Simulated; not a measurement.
**Formation energy and levels of the substitutional impurity Te_Cl in ZnCl2 (I-42d)**

Aim: at which Fermi levels does Te_Cl in ZnCl2 (I-42d) change its charge? The model is a cell of 72 host atoms with 1 Cl taken out and 1 Te put in.

Calculated with an electronic-structure code; place-levels on PBEsol runs: charge-transition levels and formation energies with image-charge correction and potential alignment at the atomic sites.

### 1. The starting structure

The cell holds 72 atoms: 24 Zn, 47 Cl and 1 Te. Its edges and angles: a = 12.697 Å, b = 12.697 Å, c = 19.045 Å, α = 127.7°, β = 127.7°, γ = 77.2°. It derives from ZnCl2 (space group I-42d). Nearest the centre at fractional (0.188, 0.448, 0.341): Te11 at 0.00 Å, Zn26 at 2.27 Å, Zn25 at 2.27 Å, Cl27 at 3.65 Å, Cl63 at 3.65 Å, Cl42 at 3.65 Å, Cl30 at 3.65 Å, Cl28 at 3.79 Å.

The host's dielectric constants go in as inputs: (2.95, 2.95, 3.06) for the electrons alone, (4.67, 4.67, 6.19) with the ions, computed on the host (DFPT, PBEsol).

The cell's shortest repeat is 12.7 Å.

### 2. Charge states

Levels follow from differences of total energies between charge states, each relaxed by itself.

Each atom starts 0.05 Å or so off its site in a random direction. Forces are taken at one point at (¼, ¼, ¼). The cell holds 1 electron more than the neutral one, with a uniform background that keeps it neutral on the whole.

One state's input; the others differ in charge, spin, start and seed, and in occupations where the table says so.

Contents of qm1.relax/input.yaml:

```yaml
crystal:
  lattice:
    - [-5.59994507, 5.59994507, 9.92403999]
    - [5.59994507, -5.59994507, 9.92403999]
    - [8.3999176, 8.3999176, -14.88605998]
  atoms:
    - { symbol: Zn, position: [0.375, 0.125, 0.16666667] }
    - { symbol: Zn, position: [0.0, 0.0, 0.0] }
    - { symbol: Cl, position: [0.05164245, 0.0625, 0.1594283] }
    - { symbol: Cl, position: [0.4375, 0.17664245, 0.32609497] }
[... 1 atom line left out ...]
    - { symbol: Cl, position: [0.32335755, 0.3125, 0.17390503] }
[... 4 atom lines left out ...]
    - { symbol: Te, position: [0.1875, 0.44835755, 0.3405717] }
    - { symbol: Cl, position: [0.32335755, 0.3125, 0.50723837] }
[... 8 atom lines left out ...]
    - { symbol: Cl, position: [0.05164245, 0.5625, 0.1594283] }
[... 3 atom lines left out ...]
    - { symbol: Zn, position: [0.375, 0.625, 0.5] }
    - { symbol: Zn, position: [0.0, 0.5, 0.33333333] }
    - { symbol: Cl, position: [0.05164245, 0.5625, 0.49276163] }
    - { symbol: Cl, position: [0.4375, 0.67664245, 0.6594283] }
[... 1 atom line left out ...]
    - { symbol: Cl, position: [0.32335755, 0.8125, 0.50723837] }
[... 6 atom lines left out ...]
    - { symbol: Zn, position: [0.875, 0.125, 0.16666667] }
[... 4 atom lines left out ...]
    - { symbol: Cl, position: [0.82335755, 0.3125, 0.17390503] }
[... 9 atom lines left out ...]
    - { symbol: Cl, position: [0.9375, 0.17664245, 0.99276163] }
[... 2 atom lines left out ...]
    - { symbol: Zn, position: [0.875, 0.625, 0.16666667] }
[... 2 atom lines left out ...]
    - { symbol: Cl, position: [0.9375, 0.67664245, 0.32609497] }
[... 3 atom lines left out ...]
    - { symbol: Zn, position: [0.5, 0.5, 0.33333333] }
    - { symbol: Cl, position: [0.55164245, 0.5625, 0.49276163] }
[... 4 atom lines left out ...]
    - { symbol: Zn, position: [0.5, 0.5, 0.66666667] }
[... 3 atom lines left out ...]
    - { symbol: Cl, position: [0.82335755, 0.8125, 0.8405717] }
  host:
    repeats: [2, 2, 3]
    atoms:
      - { symbol: Zn, position: [0.75, 0.25, 0.5] }
      - { symbol: Zn, position: [0.0, 0.0, 0.0] }
      - { symbol: Cl, position: [0.1032849, 0.125, 0.4782849] }
      - { symbol: Cl, position: [0.875, 0.3532849, 0.9782849] }
      - { symbol: Cl, position: [0.375, 0.8967151, 0.0217151] }
      - { symbol: Cl, position: [0.6467151, 0.625, 0.5217151] }
total_charge: -1
basis:
  ecutwfc: 420
  xc_grid: 2
hamiltonian:
  xc: pbesol
kpoints:
  mp_grid: { grid: [1, 1, 1], shift: [0.25, 0.25, 0.25] }
scf:
  occupations: { method: fixed }
  max_iter: 100
output:
  forces: true
  charged_corrections:
    epsilon: [2.95, 2.95, 3.06]
    static_epsilon: [4.67, 4.67, 6.19]
    defect_position: [0.1875, 0.446186, 0.339124]
relax:
  f_tol: 0.03
  max_steps: 80
  random_displacement: { amplitude: 0.05, seed: 3609 }
checkpoint:
  write: "../qm1.relax.run"
  compress: false
  write_wavefunctions: true
  write_every: 100000
```

The run is started by

```bash
dft run input.yaml --threads 4 --pin off --max-ram 6594MiB --backend cpu --events-out ev --progress --plain --runs-dir out
```

The run of this state that the levels use, under PBEsol:

Contents of qm1.point/input.yaml:

```yaml
crystal:
  checkpoint: "../qm1.relax.run"
  host: checkpoint
total_charge: -1
basis:
  ecutwfc: 420
  xc_grid: 2
hamiltonian:
  xc: pbesol
kpoints:
  mp_grid: { grid: [1, 1, 1], shift: [0.25, 0.25, 0.25] }
scf:
  occupations: { method: fixed }
  max_iter: 100
output:
  forces: true
  eigenvalues: true
  charged_corrections:
    epsilon: [2.95, 2.95, 3.06]
    static_epsilon: [4.67, 4.67, 6.19]
    defect_position: [0.1875, 0.446186, 0.339124]
  eigenstates: { localisation: true }
  populations: true
  band_densities: [{ bands: [v1, v1] }, { bands: [c1, c1] }]
  write_density: true
  write_potential: true
  volumetric_format: npy
  elf: true
checkpoint:
  read: "../qm1.relax.run"
  write: "../qm1.point.run"
  compress: false
  write_wavefunctions: false
  write_every: 100000
```

Relaxations under PBEsol at one point at (¼, ¼, ¼); times on 4 threads of Arm Neoverse V2, shared host:

| charge | moment (μB) | occupations | outcome | steps | largest displacement against the far atoms (Å) | time |
| --- | --- | --- | --- | --- | --- | --- |
| −1 | 0 | fixed | converged | 8 | 0.54 | 5.2 min |
| 0 | 1 | fixed | converged | 7 | 0.48 | 10 min |

Single points under PBEsol at one point at (¼, ¼, ¼); times on 4 threads of Arm Neoverse V2, shared host:

| charge | moment (μB) | occupations | outcome | time |
| --- | --- | --- | --- | --- |
| −1 | 0 | fixed | converged | 48 s |
| 0 | 1 | fixed | converged | 1.8 min |

Distances (Å) from Te11 to the nearest atoms after relaxation with PBEsol:

| charge | moment (μB) | 1. | 2. | 3. | 4. | 5. | 6. |
| --- | --- | --- | --- | --- | --- | --- | --- |
| −1 | 0 | Zn 2.46 | Zn 2.46 | Cl 3.67 | Cl 3.69 | Cl 3.76 | Cl 3.80 |
| 0 | 1 | Zn 2.55 | Zn 2.55 | Cl 3.56 | Cl 3.60 | Cl 3.78 | Cl 3.79 |

### 3. place-levels, PBEsol

A charged cell interacts with its images and the background, and its potential has another zero than the host's. place-levels removes the first by a point-charge model, screened by the static dielectric constant since the ions have relaxed around the charge, and the second by comparing potentials at atoms far from the defect.

The host is a run of the defect-free crystal in the same cutoffs, grids and k-points, so that basis and sampling errors cancel in part in the differences. The host is run in a cell of 18 atoms on a matching mesh. Its band edges are searched through the zone by a band path, so the gap is smaller than, or equal to, that on the mesh. Chemical potentials are energies per atom of Cl (Cl2 molecule) and Te (trigonal tellurium), run with the same functional and cutoff.

Contents of levels.point.yaml:

```yaml
host:
  run: host.point.run
states: [qm1.point.run, q0_M1.point.run]
geometry_from:
  qm1.point.run: qm1.relax.run
  q0_M1.point.run: q0_M1.relax.run
  host.point.run: host.relax.run
chemical_potentials:
  Cl:
    energy: -1060.711994
    dataset: "<sha256 of the dataset>"
  Te:
    energy: -6901.512744
    dataset: <sha256 of the dataset>
```

The run is started by

```bash
dft place-levels levels.point.yaml -- --threads 4 --pin off --max-ram 6594MiB
```

Numbers of over 12 decimals in the logs are rounded to 6 here.

The program printed:

```text
(0/-1) 2.518 eV above the valence edge, 1.547 eV under the conduction edge
formation energy of charge 0: +2.621 eV with the Fermi level at the valence edge
formation energy of charge -1: +5.139 eV with the Fermi level at the valence edge
  edges by pbesol, gap 4.065 eV; the host is sampled to repeats of 15.84 Å
  the defect's cells are sampled to repeats of 15.84 Å, like sampling
  charge 0: +0.002 eV for its dipole among its images, +0.000 omitted
  charge -1: -135575.7924 eV with its correction of +0.176 eV, at epsilon [4.67, 4.67, 6.19], aligned at sites: +0.1491 eV, mean over 39 atomic sites at or beyond 6.35 Å from the host's site at [0.1875, 0.4484, 0.3406] by the defect at [0.1875, 0.4462, [...]
  of states[1] (q0_M1.point.run): its displacements don't fall off away from the defect: farther atoms stand 0.031 Å off the host's places. [...]
  of states[0] (qm1.point.run): how wide its charge is, is not read beside other atoms or cores, and a band state would take no correction. [...]
```

Elapsed: 0.14 s, on 4 threads of Arm Neoverse V2, shared host.

Levels between the charges placed, in eV above the valence top:

|  | gap (eV) | (0/−1) |
| --- | --- | --- |
| PBEsol | 4.07 | 2.52 |

Corrections by state:

| charge | moment (μB) | image terms and alignment (eV) | band filling (eV) | ε used | over the lowest of its charge, as the program ranks them, band filling apart (eV) |
| --- | --- | --- | --- | --- | --- |
| 0 | 1.0 | 0.002 | - | - | 0.000 |
| −1 | 0.0 | 0.176 | - | principal values (4.67, 4.67, 6.19) | 0.000 |

From the program's caveats on the states, each cut to its opening words:

- charge 0 (1 μB): its displacements don't fall off away from the defect: farther atoms stand 0.031 Å off the host's places
- charge −1: how wide its charge is, is not read beside other atoms or cores, and a band state would take no correction
- charge −1: its displacements don't fall off away from the defect: farther atoms stand 0.05 Å off the host's places

Chemical potentials of the elements' reference phases, run alike. Formation energy by charge state (elemental references; gap 4.07 eV):

| charge | at valence top (eV) | at conduction bottom (eV) | correction included (eV) |
| --- | --- | --- | --- |
| 0 | 2.62 | 2.62 | 0.00 |
| −1 | 5.14 | 1.07 | 0.18 |

```json
{"Fermi level (eV)": "0.00", "lowest formation energy (eV)": "2.62"}
{"Fermi level (eV)": "0.37", "lowest formation energy (eV)": "2.62"}
{"Fermi level (eV)": "0.74", "lowest formation energy (eV)": "2.62"}
{"Fermi level (eV)": "1.11", "lowest formation energy (eV)": "2.62"}
{"Fermi level (eV)": "1.48", "lowest formation energy (eV)": "2.62"}
{"Fermi level (eV)": "1.85", "lowest formation energy (eV)": "2.62"}
{"Fermi level (eV)": "2.22", "lowest formation energy (eV)": "2.62"}
{"Fermi level (eV)": "2.59", "lowest formation energy (eV)": "2.55"}
{"Fermi level (eV)": "2.96", "lowest formation energy (eV)": "2.18"}
{"Fermi level (eV)": "3.33", "lowest formation energy (eV)": "1.81"}
{"Fermi level (eV)": "3.70", "lowest formation energy (eV)": "1.44"}
{"Fermi level (eV)": "4.07", "lowest formation energy (eV)": "1.07"}
```

The lowest state changes at 2.52 eV (0/−1) above the valence top.

### 4. Results

* gap of the host: 4.07 eV (PBEsol)
* level (0/minus 1): 2.52 eV above the valence top
* lowest of the charges placed, just above the valence top (0.02 eV): 0
* lowest of the charges placed, just below the conduction bottom (0.02 eV): −1
* lowest formation energy at mid-gap of the charges run, elemental references: 2.62 eV

What this shows: Of the charges placed (−1 and 0), the lowest changes at 2.52 eV (0/−1) above the valence top, in a gap of 4.07 eV. Charges above 0 and below −1 were not placed, so these runs say nothing of levels that involve them. States placed: 0 at 1 μB; −1 at 0 μB. Other spin states or structures, where not listed, weren't placed. Te is taken at its element; compounds, which aren't counted here, bound the chemical potentials and would shift these formation energies. Keep in mind: one k-point off the zone centre stands for the whole zone; PBEsol makes the gap too small and tends to spread out bound carriers; where a gas molecule sets a chemical potential or the host's formation energy, its binding is uncorrected; spin–orbit coupling, which can matter with heavy atoms, is left out.

[Logs are printed without paths, hosts, clocks, repeated set-up lines and the standing remarks that a program may print on its own settings, such as how far it seeks lower states.]

[Hosts, paths, dates, database ids (printed as entryN), source tags and the programs' standing remarks are cut or masked in the printed files.]

[Where a table of states has a column of steps, it counts the stored structures, which are thinned; the runs took as many ionic steps or more.]

[A defect's name tells the site on which it was built; relaxed atoms can leave that site.]

[For some hosts the program warned that the k-mesh of the response run may be too coarse for force constants and the static dielectric constant; such warnings are not shown here.]
